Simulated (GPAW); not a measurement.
Consider VS2 (P-3m1).

```cif
data_structure
_symmetry_space_group_name_H-M 'P 1'
_symmetry_Int_Tables_number 1
_cell_length_a 3.2697
_cell_length_b 6.7744
_cell_length_c 6.7744
_cell_angle_alpha 49.415
_cell_angle_beta 76.035
_cell_angle_gamma 76.035
_cell_volume 109.86
loop_
_atom_site_label
_atom_site_type_symbol
_atom_site_fract_x
_atom_site_fract_y
_atom_site_fract_z
_atom_site_occupancy
V1 V 0.00000 0.00000 0.00000 1
V2 V 0.50000 0.50000 0.50000 1
S3 S 0.38031 0.28636 0.95302 1
S4 S 0.88031 0.78636 0.45302 1
S5 S 0.11969 0.21364 0.54698 1
S6 S 0.61969 0.71364 0.04698 1
```

Absorber: atom 1, with 6 S at 2.36 Å (octahedral, site symmetry -3m). Method: GPAW, LDA, excited-electron core hole (neutral cell), 12-atom cell with 6.5 Å between holes, 4×4×4 k points, dipole transitions, Gaussian full width 1.01 eV up to 4 eV, rising linearly to 3.5 eV at 25 eV.

Q: Predict the near-edge structure at the V K edge.

Main maxima up to 30 eV above the zero (height): 0.8 eV (0.39), 9.8 eV (2.28), 14.6 eV (1.11) and 21.8 eV (1.85). A K edge sees empty p states. The first eV above the zero hold little dipole weight, as the lowest empty bands are of d character; the main edge, of 4p character, rises through 0.6 near 6 eV above the zero. The total-energy difference is 5446.82 eV. The tabulated edge of the element is 5465 eV. The functional leaves an error in such absolute values: in the free atom LDA prices this hole 14.0 eV below PBE (computed apart), and PBE is itself good to a few eV.

The V K spectrum (energy from the lowest empty level; intensity scaled to a mean of 1 over the first 20 eV; polarised curves are means over the symmetry-equivalent atoms):

| E (eV) | isotropic | ε ⊥ c | ε ∥ c |
| --- | --- | --- | --- |
| -2.00 | 0.00 | 0.00 | 0.00 |
| -1.25 | 0.00 | 0.00 | 0.00 |
| -0.50 | 0.03 | 0.04 | 0.00 |
| 0.25 | 0.22 | 0.33 | 0.02 |
| 1.00 | 0.37 | 0.53 | 0.04 |
| 1.75 | 0.13 | 0.15 | 0.08 |
| 2.50 | 0.11 | 0.11 | 0.11 |
| 3.25 | 0.07 | 0.09 | 0.03 |
| 4.00 | 0.01 | 0.02 | 0.00 |
| 4.75 | 0.03 | 0.04 | 0.01 |
| 5.50 | 0.21 | 0.27 | 0.08 |
| 6.25 | 0.63 | 0.73 | 0.44 |
| 7.00 | 1.25 | 1.28 | 1.19 |
| 7.75 | 1.65 | 1.51 | 1.92 |
| 8.50 | 1.95 | 1.89 | 2.08 |
| 9.25 | 2.21 | 2.42 | 1.80 |
| 10.00 | 2.27 | 2.57 | 1.69 |
| 10.75 | 1.98 | 2.21 | 1.52 |
| 11.50 | 1.44 | 1.54 | 1.26 |
| 12.25 | 1.07 | 0.98 | 1.26 |
| 13.00 | 0.98 | 0.78 | 1.38 |
| 13.75 | 1.04 | 0.84 | 1.44 |
| 14.50 | 1.10 | 0.96 | 1.40 |
| 15.25 | 1.06 | 0.98 | 1.24 |
| 16.00 | 0.98 | 0.95 | 1.06 |
| 16.75 | 0.99 | 0.99 | 1.00 |
| 17.50 | 1.10 | 1.11 | 1.08 |
| 18.25 | 1.23 | 1.22 | 1.24 |
| 19.00 | 1.34 | 1.32 | 1.39 |
| 19.75 | 1.49 | 1.49 | 1.49 |
| 20.50 | 1.68 | 1.73 | 1.57 |
| 21.25 | 1.82 | 1.91 | 1.63 |
| 22.00 | 1.84 | 1.94 | 1.65 |
| 22.75 | 1.77 | 1.83 | 1.65 |
| 23.50 | 1.66 | 1.67 | 1.63 |
| 24.25 | 1.54 | 1.52 | 1.58 |
| 25.00 | 1.44 | 1.40 | 1.52 |
| 25.75 | 1.38 | 1.33 | 1.46 |
| 26.50 | 1.36 | 1.32 | 1.44 |
| 27.25 | 1.39 | 1.36 | 1.44 |
| 28.00 | 1.43 | 1.42 | 1.45 |
| 28.75 | 1.46 | 1.45 | 1.46 |
| 29.50 | 1.48 | 1.47 | 1.50 |
| 30.25 | 1.50 | 1.48 | 1.54 |
| 31.00 | 1.50 | 1.48 | 1.55 |
| 31.75 | 1.48 | 1.48 | 1.50 |

The hole lies in one spin channel, while the script sums the empty states of both and takes the lower zero; where the two channels are split, this blurs and shifts the curve. The unit cell's mesh shows no gap over 0.35 eV. That is right for a metallic compound; for a small-gap or correlated insulator it would be the fault of the functional or of the assumed magnetic order, and the hole would be screened too well. Quadrupole 1s→3d transitions, which feed the pre-edge, are not in the dipole spectrum. The starting moments shrank to 0.00 μB or less, so this is hardly a magnetic state. The mesh is coarse (0.31 Å⁻¹ between points), so small maxima may be mesh ripples. Lifetime broadening is put in by hand, and intensities beyond about 20 eV depend on it and on the partial waves. The structure is a computed Materials Project entry and may be a hypothetical form.

Wall times of the underlying runs (GPAW, LDA, spin-polarised, VS2, cutoff 430 eV), all on 4 MPI ranks of Intel Xeon Platinum 8488C (Sapphire Rapids), shared host:

| run | atoms | k-mesh | spectrum's k-mesh | empty bands | core hole | wall time |
| --- | --- | --- | --- | --- | --- | --- |
| SCF | 6 | 4×4×4 | – | – | – | 30 s |
| core-level spectrum | 12 | 3×3×3 | 4×4×4 | 153 | XCH | 5.2 min |

[Banner, clock and machine lines of the logs are left out without a mark of their own.]

[Logs are printed without paths, hosts, clocks, repeated set-up lines and the standing remarks that a program may print on its own settings, such as how far it seeks lower states.]

[Hosts, paths, dates, database ids (printed as entryN), source tags and the programs' standing remarks are cut or masked in the printed files.]

[Lists of maxima count a maximum above −3 eV only where it reaches 4 % of the highest in the window and stands out from its surroundings by 2 % of it (1.5 % where it reaches 55 %); shoulders and weaker maxima are passed over, and of the rest the first, up to two pre-edge ones and the few strongest are named.]
